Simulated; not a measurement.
# InGa2N3 (Cmc2_1): G0W0 levels on several kinds of atomic data

Aim: G0W0 levels of InGa2N3 (Cmc2_1) at Γ with PAW set soft_1, hard PAW, norm-conserving and all-electron data.

Calculated with an electronic-structure code; G0W0 on PBE, plane waves, several kinds of atomic data.

### 1. Set-up

It takes space group Cmc2_1 (No. 36, orthorhombic). The conventional cell has a = 10.009 Å, b = 5.773 Å, c = 5.390 Å, α = 90.00°, β = 90.00°, γ = 90.00°. Nearest to In lie 4 N at 2.18 to 2.19 Å. Nearest to Ga lie 4 N at 1.97 to 1.98 Å. N has 3 Ga at 1.97 to 1.98 Å and 1 In at 2.18 Å nearest. Nearest to N lie 2 Ga at 1.97 Å and 2 In at 2.18 to 2.19 Å. Farther neighbours and most contacts between anions are not listed.

Structure file:

```cif
data_structure
_symmetry_space_group_name_H-M 'P 1'
_symmetry_Int_Tables_number 1
_cell_length_a 5.7771
_cell_length_b 5.7771
_cell_length_c 5.3903
_cell_angle_alpha 90.000
_cell_angle_beta 90.000
_cell_angle_gamma 59.953
_cell_volume 155.73
loop_
_atom_site_label
_atom_site_type_symbol
_atom_site_fract_x
_atom_site_fract_y
_atom_site_fract_z
_atom_site_occupancy
In1 In 0.32527 0.67473 0.98970 1
In2 In 0.67473 0.32527 0.48970 1
Ga3 Ga 0.00709 0.33385 0.99257 1
Ga4 Ga 0.66615 0.99291 0.99257 1
Ga5 Ga 0.99291 0.66615 0.49257 1
Ga6 Ga 0.33385 0.00709 0.49257 1
N7 N 0.02683 0.33368 0.35888 1
N8 N 0.66632 0.97318 0.35888 1
N9 N 0.97318 0.66632 0.85888 1
N10 N 0.33368 0.02683 0.85888 1
N11 N 0.30745 0.69256 0.39539 1
N12 N 0.69256 0.30745 0.89539 1
```

The cell and positions are those that the Materials Project relaxed with its own functionals (PBE, PBE+U or r2SCAN), kept fixed.

### 2. PAW set soft_1 data

Now the one-shot GW correction: screening in the RPA, then the self-energy of the levels asked for. This step takes PAW set soft_1 files.

This step: G0W0 on PBE, plane waves, PAW; PAW set soft_1.

The input, input.yaml:

```yaml
crystal:
  lattice:
    - [5.0043409607, -2.8865205108, 0.0]
    - [5.0043409607, 2.8865205108, 0.0]
    - [0.0, 0.0, 5.390303]
  atoms:
    - { symbol: In, position: [0.325265, 0.674735, 0.989696] }
    - { symbol: In, position: [0.674735, 0.325265, 0.489696] }
    - { symbol: Ga, position: [0.007088, 0.333852, 0.992575] }
    - { symbol: Ga, position: [0.666148, 0.992912, 0.992575] }
    - { symbol: Ga, position: [0.992912, 0.666148, 0.492575] }
    - { symbol: Ga, position: [0.333852, 0.007088, 0.492575] }
    - { symbol: "N", position: [0.026825, 0.333679, 0.358883] }
    - { symbol: "N", position: [0.666321, 0.973175, 0.358883] }
    - { symbol: "N", position: [0.973175, 0.666321, 0.858883] }
    - { symbol: "N", position: [0.333679, 0.026825, 0.858883] }
    - { symbol: "N", position: [0.307445, 0.692555, 0.395389] }
    - { symbol: "N", position: [0.692555, 0.307445, 0.895389] }
kpoints:
  mp_grid: { grid: [3, 3, 2] }
hamiltonian:
  xc: pbe
  pseudopotentials: { kind: paw, paw: { folder: soft_1 } }
scf:
  occupations: { method: fixed }
gw:
  n_empty_bands: 649
  ecut_chi: 150.0
  qp_bands: [v6, c3]
  qp_kpoints: [[0, 0, 0]]
  screening: { model: contour_deformation }
```

Launch:

```sh
> dft run input.yaml --threads 2 --pin off --max-ram 92160MiB --backend cuda --events-out ev --progress --plain --runs-dir out --devices 1 --max-vram 13GiB
```

Numbers of over 12 decimals in the logs are rounded to 6 here.

Log:

```text
GPUs: using 1 of 1 available (devices: 1).
Engine: dft, x86_64-unknown-linux-gnu
Pseudopotentials: kind: paw
Pseudopotential: In, paw, valence charge 13, recommended cutoff 420 eV (normal), soft_1/In.paw
Pseudopotential: Ga, paw, valence charge 13, recommended cutoff 420 eV (normal), soft_1/Ga.paw
Pseudopotential: N, paw, valence charge 5, recommended cutoff 420 eV (normal), soft_1/N.paw
Functional definition: PBE
  parameter kappa = 0.804
  parameter beta = 0.066725
  exchange = pbe_x(kappa = kappa, mu = beta*pi^2/3)
  correlation = pbe_c(beta = beta)
device memory: the entry about to start is reckoned to put 2.4 GiB on a device that reports 56.0 GiB free (of which the cap on the GPU budget leaves the run 13.0 GiB)
GPU FFT provider: cuFFT
GPU libraries: cuBLAS 13.8.2, cuFFT 12.4.0, cuSOLVER 12.3.4
Crystal: 12 atoms, lattice volume = 155.727 Å³
Basis set: ecut = 420 eV, 3007 PW (Γ)
Bands: 66, of which v1, the nominal top of the filled ones, is band 54 counted from 1 (53 counted from 0)
Symmetry: 4 space group operations
Space group: Cmc21 (ITA 36), of the structure as read, at distance tolerance 5.4e-5 Å
k-points: 8 of 18
Non-local potential: In, projectors of the file, l = 0: 2, l = 1: 2, l = 2: 2, l = 3: 1
Non-local potential: Ga, projectors of the file, l = 0: 2, l = 1: 2, l = 2: 3, l = 3: 1
Non-local potential: N, projectors of the file, l = 0: 2, l = 1: 2, l = 2: 1
PAW form: soft (Blöchl's): semilocal exchange-correlation on the pseudo side does not see the compensation charge
PAW one-centre angular grid: In, 590 points (default); XC on 64 Gauss nodes
PAW one-centre angular grid: Ga, 590 points (default); XC on 64 Gauss nodes
PAW one-centre angular grid: N, 110 points (default); XC on 64 Gauss nodes
Initial density: superposition of atomic densities (chi_scale 0.1, normalization cell, long waves kept (reshape's long-wave potential 0.03 eV rms))
Initial wavefunctions: pseudopotential atomic-orbital guess
GPU buffer pool allocated for 64000 grid points (all kernels)
GPU transforms: local potential and band sums: pruned to the plane-wave sphere, on 40×40×40
Functional: x = pbe(κ = 0.804, μ = 0.219515), c = pbe(β = 0.066725)
SCF iter   1: F=—  HF=-28638.483686 eV  |F-HF|=—  |Δ(HF+E_count)|=         —  Δρ=9.45e-2  dr2=1.39e1  ethr=3.10e-3  ⟨swp⟩=4.9  Hψ=1521  notcnv=0  defer=75
preconditioner: auto → Resta (q_TF=auto, 2.567 Å⁻¹)  ε∞=4.7  [insulator: Δε(μ)=1.695 eV  Ē_g=15.969 eV  n_scr=46 (ndim 8)  ℏωp=30.9 eV  f_vac=0.000  ε∞_Penn≈4.7]
SCF iter   2: F=—  HF=-28635.132453 eV  |F-HF|=—  |Δ(HF+E_count)|=    3.35e0  Δρ=4.08e-2  dr2=1.40e0  ethr=3.10e-3  ⟨swp⟩=2.6  Hψ=1098  notcnv=0  defer=70
SCF iter   3: F=—  HF=-28634.927731 eV  |F-HF|=—  |Δ(HF+E_count)|=   2.05e-1  Δρ=1.71e-2  dr2=3.46e-1  ethr=1.30e-3  ⟨swp⟩=2.0  Hψ=501  notcnv=0  defer=80
SCF iter   4: F=—  HF=-28634.885206 eV  |F-HF|=—  |Δ(HF+E_count)|=   4.25e-2  Δρ=2.87e-3  dr2=1.64e-2  ethr=3.21e-4  ⟨swp⟩=2.9  Hψ=893  notcnv=0  defer=80
SCF iter   5: F=—  HF=-28634.884698 eV  |F-HF|=—  |Δ(HF+E_count)|=   5.08e-4  Δρ=2.33e-3  dr2=5.60e-3  ethr=1.51e-5  ⟨swp⟩=2.0  Hψ=931  notcnv=0  defer=80
SCF iter   6: F=—  HF=-28634.888003 eV  |F-HF|=—  |Δ(HF+E_count)|=   3.31e-3  Δρ=8.69e-4  dr2=9.43e-4  ethr=5.19e-6  ⟨swp⟩=2.0  Hψ=885  notcnv=0  defer=80
SCF iter   7: F=—  HF=-28634.888551 eV  |F-HF|=—  |Δ(HF+E_count)|=   5.48e-4  Δρ=1.77e-4  dr2=5.49e-5  ethr=8.73e-7  ⟨swp⟩=2.0  Hψ=887  notcnv=0  defer=80
SCF iter   8: F=—  HF=-28634.888633 eV  |F-HF|=—  |Δ(HF+E_count)|=   8.13e-5  Δρ=5.36e-5  dr2=4.83e-6  ethr=5.09e-8  ⟨swp⟩=2.0  Hψ=960  notcnv=0  defer=55
SCF iter   9: F=—  HF=-28634.888639 eV  |F-HF|=—  |Δ(HF+E_count)|=   5.97e-6  Δρ=5.66e-5  dr2=5.65e-6  ethr=4.47e-9  ⟨swp⟩=2.0  Hψ=917  notcnv=0  defer=66
SCF iter  10: F=-28634.888638 eV  HF=-28634.888638 eV  |F-HF|=3.16e-8  |Δ(HF+E_count)|=   9.26e-7  Δρ=5.15e-6  dr2=3.14e-8  ethr=9.26e-11  ⟨swp⟩=9.8  Hψ=2327  notcnv=0
SCF 1 converged in 10 iterations: F = -28634.888638 eV  dr2 = 3.14e-8
[...]
device memory: the entry about to start is reckoned to put 3.0 GiB on a device that reports 56.2 GiB free (of which the cap on the GPU budget leaves the run 13.0 GiB)
NSCF: frozen V_eff on 8 k-points
[...]
device memory: the entry about to start is reckoned to put 6.3 GiB on a device that reports 56.1 GiB free (of which the cap on the GPU budget leaves the run 13.0 GiB)
NSCF: frozen V_eff on 8 k-points
G₀W₀ screening: q 1/8
[... further progress lines ...]
device memory: the entry about to start is reckoned to put 0.9 GiB on a device that reports 72.0 GiB free (of which the cap on the GPU budget leaves the run 13.0 GiB)
NSCF: frozen V_eff on 1 k-points
device memory: the entry about to start is reckoned to put 0.9 GiB on a device that reports 72.0 GiB free (of which the cap on the GPU budget leaves the run 13.0 GiB)
NSCF: frozen V_eff on 1 k-points
device memory: the entry about to start is reckoned to put 1.0 GiB on a device that reports 72.0 GiB free (of which the cap on the GPU budget leaves the run 13.0 GiB)
NSCF: frozen V_eff on 1 k-points
device memory: the entry about to start is reckoned to put 1.0 GiB on a device that reports 72.0 GiB free (of which the cap on the GPU budget leaves the run 13.0 GiB)
NSCF: frozen V_eff on 1 k-points
device memory: the entry about to start is reckoned to put 1.0 GiB on a device that reports 72.0 GiB free (of which the cap on the GPU budget leaves the run 13.0 GiB)
NSCF: frozen V_eff on 1 k-points
device memory: the entry about to start is reckoned to put 0.9 GiB on a device that reports 72.0 GiB free (of which the cap on the GPU budget leaves the run 13.0 GiB)
NSCF: frozen V_eff on 1 k-points
SCF converged after 10 iterations
Free energy (F): -28634.888638 eV
Harris-Foulkes:  -28634.888638 eV  (|F-HF|=3.16e-8)
Internal energy: -28634.888638 eV  (E = F + TS)
E sigma→0 (E₀):  -28634.888638 eV
Fermi energy:    9.377044 eV
--- Per-component energies (eV) ---
  E_band       = -45.416038
  E_kinetic    = 1651.354633
  E_local      = -8239.603065  (includes V_loc(G=0)·N_el)
  E_nonlocal   = 508.374867
  E_hartree    = 4614.170894
  E_xc         = -889.452196
  E_vxc        = -847.622724  (∫ρ·V_xc dr)
  E_paw        = -17177.851042  (= ΣΔE_a)
  E_vpaw       = -2346.274100  (= ΣTr[D̂ρ^β])
  E_aug_tail   = 0.004690  (compensation charges beyond the density's cutoff)
  E_ewald      = -9101.887418
  E_smearing   = -0.000000  (= −TS)
  E_closure    = -0.000000  (closes the sum)
  Σ components = -28634.888638   (vs F -28634.888638, Δ=0.00e0)
--- Band table (eV; the first three rows and the last of 8) ---
  k-point 0: bands = [... 50 lower, 8.4872, 9.3408, 9.3751, 9.3770, 10.2694, 12.8015, 14.5694, 14.6026, ... 8 higher]
  k-point 1: bands = [... 50 lower, 8.9027, 8.9027, 8.9157, 8.9157, 12.6564, 12.6564, 15.0633, 15.0633, ... 8 higher]
  k-point 2: bands = [... 50 lower, 8.0229, 8.2184, 8.9761, 9.0044, 12.1587, 13.7920, 14.5680, 14.8458, ... 8 higher]
  k-point 7: bands = [... 50 lower, 8.0856, 8.0856, 8.1471, 8.1471, 13.3359, 13.3359, 13.8981, 13.8981, ... 8 higher]
--- G₀W₀: contour deformation, 7 samples at zero and on the imaginary axis and 1 off it, 18 q-points, 649 empty bands' worth ---
  eigenvalues of the whole cell's RPA ε∞ on this k-mesh (on a slab, of 1 + 4πα/V) = 16.7810, 16.8192, 16.9269; static W/v taken at q = 0 is 0.059423
  bands read: the sum over 703 bands ends inside a degenerate multiplet in 4 slots, whose members it reads at an even weight; the widest, k=1: bands 703 to 704 (counted from 1) at 1/2 each
    ik  band        ε_KS         Σx   Σc(E_QP)       V_xc       Z   E_QP_lin       E_QP  E_QP is
     0    49      6.9645   -20.9951     3.6780   -16.7256  0.6926     6.3413     6.3731  root
     0    50      8.4685   -22.2195     3.2548   -18.4880  0.7066     7.9747     7.9918  root
     0    51      8.4872   -22.1823     3.2338   -18.4766  0.7063     7.9987     8.0153  root
     0    52      9.3408   -23.0425     3.1276   -19.5084  0.7076     8.9230     8.9344  root
     0    53      9.3751   -23.1400     2.9924   -19.7591  0.7093     8.9765     8.9867  root
     0    54      9.3770   -23.0995     2.9834   -19.7266  0.7095     8.9774     8.9876  root
     0    55     10.2694   -11.5161    -3.5715   -15.3358  0.7428    10.5211    10.5175  root
     0    56     12.8015   -10.1533    -4.5093   -15.0059  0.7487    13.1525    13.1447  root
     0    57     14.5694    -7.1670    -4.3819   -11.5758  0.7567    14.5964    14.5964  root
```

It took 18 s on 1 × NVIDIA H100 80GB HBM3 (shared by 6 runs) with 2 threads of AMD EPYC 7R13 (Zen 3), shared host; peak memory 1.6 GiB.

Reading the cycles: dr2 is the Hartree energy of the density residual (eV), the measure of convergence; HF is the Harris–Foulkes estimate of the energy, which meets the free energy F at convergence.

Numbers from this step:

```
bands summed                                 : 703
RPA ε∞ on this mesh (eigenvalues)            : 16.78, 16.82, 16.93
plane waves in the screening matrix          : 647
q-points in the mesh                         : 18
least direct G0W0 gap on the computed points : 1.530 eV
```

### 3. Hard PAW data

This step: G0W0 on PBE, plane waves, PAW.

input.yaml, as its differences from that of step 2:

```diff
@@ -22,3 +22,3 @@
   xc: pbe
-  pseudopotentials: { kind: paw, paw: { folder: soft_1 } }
+  pseudopotentials: { kind: paw, source: dft }
 scf:
```

Log:

```text
GPUs: using 1 of 1 available (devices: 1).
[...]
GPU FFT provider: cuFFT
GPU libraries: cuBLAS 13.8.2, cuFFT 12.4.0, cuSOLVER 12.3.4
Crystal: 12 atoms, lattice volume = 155.727 Å³
Basis set: ecut = 1020 eV, 11453 PW (Γ)
Bands: 94, of which v1, the nominal top of the filled ones, is band 78 counted from 1 (77 counted from 0)
[... 1 set-up line left out ...]
[...]
k-points: 8 of 18
[...]
GPU buffer pool allocated for 331776 grid points (all kernels)
[...]
SCF iter   1: F=—  HF=-53900.279380 eV  |F-HF|=—  |Δ(HF+E_count)|=         —  Δρ=8.58e-2  dr2=1.22e1  ethr=3.10e-3  ⟨swp⟩=4.9  Hψ=2642  notcnv=0  defer=112
[...]
SCF iter  10: F=-53897.422050 eV  HF=-53897.422050 eV  |F-HF|=2.95e-8  |Δ(HF+E_count)|=   2.63e-7  Δρ=5.40e-6  dr2=3.16e-8  ethr=6.41e-11  ⟨swp⟩=12.1  Hψ=3869  notcnv=0
SCF 1 converged in 10 iterations: F = -53897.422050 eV  dr2 = 3.16e-8
[...]
NSCF: frozen V_eff on 8 k-points
[...]
G₀W₀ screening: q 1/8
[... further progress lines ...]
[...]
SCF converged after 10 iterations
Free energy (F): -53897.422050 eV
[...]
Internal energy: -53897.422050 eV  (E = F + TS)
E sigma→0 (E₀):  -53897.422050 eV
Fermi energy:    10.835816 eV
[...]
--- Band table (eV; the first three rows and the last of 8) ---
  k-point 0: bands = [... 74 lower, 9.9467, 10.8000, 10.8339, 10.8358, 11.7394, 14.2672, 16.0286, 16.0622, ... 12 higher]
  k-point 1: bands = [... 74 lower, 10.3622, 10.3622, 10.3752, 10.3752, 14.1237, 14.1237, 16.5277, 16.5277, ... 12 higher]
  k-point 2: bands = [... 74 lower, 9.4826, 9.6786, 10.4353, 10.4638, 13.6256, 15.2563, 16.0341, 16.3118, ... 12 higher]
  k-point 7: bands = [... 74 lower, 9.5459, 9.5459, 9.6076, 9.6076, 14.8002, 14.8002, 15.3628, 15.3628, ... 12 higher]
[...]
0    73      8.4238   -20.9999     3.6777   -16.7325  0.6933     7.8032     7.8341  root
     0    74      9.9279   -22.2219     3.2545   -18.4916  0.7075     9.4354     9.4522  root
     0    75      9.9467   -22.1843     3.2338   -18.4798  0.7072     9.4598     9.4761  root
     0    76     10.8000   -23.0433     3.1289   -19.5084  0.7085    10.3827    10.3939  root
     0    77     10.8339   -23.1392     2.9959   -19.7575  0.7102    10.4383    10.4481  root
     0    78     10.8358   -23.0989     2.9867   -19.7252  0.7103    10.4389    10.4488  root
     0    79     11.7394   -11.4908    -3.5717   -15.3141  0.7437    11.9947    11.9910  root
     0    80     14.2672   -10.1373    -4.4978   -14.9937  0.7495    14.6343    14.6258  root
     0    81     16.0286    -7.1589    -4.3730   -11.5686  0.7578    16.0654    16.0654  root
```

The job ended after 28 s (1 × NVIDIA H100 80GB HBM3 (shared by 6 runs) with 2 threads; peak memory 3 GiB).

This step gave:

```
bands summed                                 : 727
RPA ε∞ on this mesh (eigenvalues)            : 16.41, 16.42, 16.52
plane waves in the screening matrix          : 647
q-points in the mesh                         : 18
least direct G0W0 gap on the computed points : 1.542 eV
```

### 4. Norm-conserving data

This step: G0W0 on PBE, plane waves, norm-conserving pseudopotentials.

input.yaml, as its differences from that of step 3:

```diff
@@ -22,3 +22,3 @@
   xc: pbe
-  pseudopotentials: { kind: paw, source: dft }
+  pseudopotentials: { kind: nc }
 scf:
```

Log:

```text
GPUs: using 1 of 1 available (devices: 1).
[...]
GPU FFT provider: cuFFT
GPU libraries: cuBLAS 13.8.2, cuFFT 12.4.0, cuSOLVER 12.3.4
Crystal: 12 atoms, lattice volume = 155.727 Å³
Basis set: ecut = 1240 eV, 15487 PW (Γ)
Bands: 66, of which v1, the nominal top of the filled ones, is band 54 counted from 1 (53 counted from 0)
[... 1 set-up line left out ...]
[...]
k-points: 8 of 18
[...]
0    52      9.9797   -23.0369     3.1161   -19.4903  0.7083     9.5363     9.5492  root
     0    53     10.0127   -23.1311     2.9799   -19.7364  0.7100     9.5863     9.5980  root
     0    54     10.0147   -23.0905     2.9710   -19.7042  0.7102     9.5876     9.5994  root
     0    55     10.9203   -11.4944    -3.5700   -15.3294  0.7437    11.1892    11.1852  root
     0    56     13.4443   -10.1468    -4.5024   -15.0153  0.7497    13.8195    13.8106  root
     0    57     15.2098    -7.1440    -4.3959   -11.5553  0.7577    15.2253    15.2253  root
[key lines of the parts left out:]
SCF converged after 9 iterations
Free energy (F): -13709.141673 eV
Fermi energy:    10.014689 eV
```

Elapsed: 47 s, on 1 × NVIDIA H100 80GB HBM3 (shared by 6 runs) with 2 threads; peak memory 3.2 GiB.

Numbers from this step:

```yaml
bands_summed: 703
rpa_eps_infinity_on_this_mesh_eigenvalues: 16.36, 16.39, 16.47
plane_waves_in_the_screening_matrix: 647
least_direct_g0w0_gap_on_the_computed_points: 1.586 eV
```

### 5. All-electron data

This step: G0W0 on PBE, plane waves, all-electron datasets made for the crystal.

input.yaml, as its differences from that of step 4:

```diff
@@ -22,3 +22,3 @@
   xc: pbe
-  pseudopotentials: { kind: nc }
+  pseudopotentials: { kind: all_electron }
 scf:
```

Log:

```text
GPUs: using 1 of 1 available (devices: 1).
[...]
GPU FFT provider: cuFFT
GPU libraries: cuBLAS 13.8.2, cuFFT 12.4.0, cuSOLVER 12.3.4
Crystal: 12 atoms, lattice volume = 155.727 Å³
Basis set: ecut = 2805 eV, 52325 PW (Γ), exchange–correlation on 200×200×192 points (8 copies of the dense FFT grid, shifted against one another)
Bands: 159, of which v1, the nominal top of the filled ones, is band 132 counted from 1 (131 counted from 0)
[...]
0   130     13.8073   -23.0388     3.1268   -19.5064  0.7086    13.3904    13.4017  root
     0   131     13.8413   -23.1343     2.9940   -19.7549  0.7103    13.4460    13.4559  root
     0   132     13.8432   -23.0941     2.9847   -19.7228  0.7104    13.4466    13.4566  root
     0   133     14.7477   -11.4958    -3.5743   -15.3198  0.7439    15.0010    14.9974  root
     0   134     17.2751   -10.1438    -4.5003   -15.0017  0.7496    17.6412    17.6327  root
     0   135     19.0358    -7.1546    -4.3739   -11.5662  0.7579    19.0736    19.0735  root
[key lines of the parts left out:]
SCF converged after 11 iterations
Free energy (F): -540635.084633 eV
Fermi energy:    13.843184 eV
```

It took 2.6 min on 1 × NVIDIA H100 80GB HBM3 (shared by 6 runs) with 2 threads; peak memory 10 GiB.

This step gave:

```
bands summed                                 : 781
RPA ε∞ on this mesh (eigenvalues)            : 16.38, 16.39, 16.49
plane waves in the screening matrix          : 647
least direct G0W0 gap on the computed points : 1.541 eV
```

### 6. The levels at Γ

PBE levels at Γ, in eV from the top filled level at Γ, which need not be the valence top:

| band | PAW set soft_1 | hard PAW | norm-conserving | all-electron |
| --- | --- | --- | --- | --- |
| v6 | -2.413 | -2.412 | -2.413 | -2.412 |
| v5 | -0.909 | -0.908 | -0.908 | -0.908 |
| v4 | -0.890 | -0.889 | -0.889 | -0.889 |
| v3 | -0.036 | -0.036 | -0.035 | -0.036 |
| v2 | -0.002 | -0.002 | -0.002 | -0.002 |
| v1 | 0.000 | 0.000 | 0.000 | 0.000 |
| c1 | 0.892 | 0.904 | 0.906 | 0.905 |
| c2 | 3.425 | 3.431 | 3.430 | 3.432 |
| c3 | 5.192 | 5.193 | 5.195 | 5.193 |

G0W0 levels at Γ, in eV from the top filled level at Γ, which need not be the valence top:

| band | PAW set soft_1 | hard PAW | norm-conserving | all-electron |
| --- | --- | --- | --- | --- |
| v6 | -2.615 | -2.615 | -2.604 | -2.614 |
| v5 | -0.996 | -0.997 | -0.990 | -0.997 |
| v4 | -0.972 | -0.973 | -0.967 | -0.973 |
| v3 | -0.053 | -0.055 | -0.050 | -0.055 |
| v2 | -0.001 | -0.001 | -0.001 | -0.001 |
| v1 | 0.000 | 0.000 | 0.000 | 0.000 |
| c1 | 1.530 | 1.542 | 1.586 | 1.541 |
| c2 | 4.157 | 4.177 | 4.211 | 4.176 |
| c3 | 5.609 | 5.617 | 5.626 | 5.617 |

Times are wall times on 1 × NVIDIA H100 80GB HBM3 (shared by 6 runs) with 2 threads of AMD EPYC 7R13 (Zen 3), shared host, good to a factor of about two.

| data | cutoff (eV) | plane waves | electrons | time | host memory (GiB) |
| --- | --- | --- | --- | --- | --- |
| PAW set soft_1 | 420 | 3007 | 108.0 | 18 s | 1.6 |
| hard PAW | 1020 | 11453 | 156.0 | 28 s | 3.0 |
| norm-conserving | 1240 | 15487 | 108.0 | 47 s | 3.2 |
| all-electron | 2805 | 52325 | 264.0 | 2.6 min | 10 |

### 7. Summary of results

```
PAW set soft_1  : direct gap at Γ 1.53 eV (start 0.89 eV)
hard PAW        : direct gap at Γ 1.54 eV (start 0.90 eV)
norm-conserving : direct gap at Γ 1.59 eV (start 0.91 eV)
all-electron    : direct gap at Γ 1.54 eV (start 0.90 eV)
settings        : 3×3×2 mesh, 649 empty bands, screening to 150 eV
```

In words: Against the all-electron run, the direct G0W0 gap at Γ differs by −0.01 eV (PAW set soft_1), +0.001 eV (hard PAW) and +0.04 eV (norm-conserving), and the starting gap by −0.01, −0.001 and +0.001 eV. The largest difference in any level is +0.04 eV, for c1 on norm-conserving data. All runs share mesh, empty bands and screening cutoff, which are modest; harder data converge more slowly in bands, so part of the differences is basis error. The many-body steps are scalar-relativistic: spin-orbit coupling is not in them.

[Paths, hosts, dates, memory and timing lines, banners, echoed tables and standing remarks are left out of the program output.]

[Logs are printed without paths, hosts, clocks, repeated set-up lines and the standing remarks that a program may print on its own settings, such as how far it seeks lower states.]

[Runs of the session that timed out or met a known fault of the program may be left out.]

[Cells called generated may have been cut or substituted from an entry of the Crystallography Open Database or the Materials Project.]

[Hosts, paths, dates, database ids (printed as entryN), source tags and the programs' standing remarks are cut or masked in the printed files.]
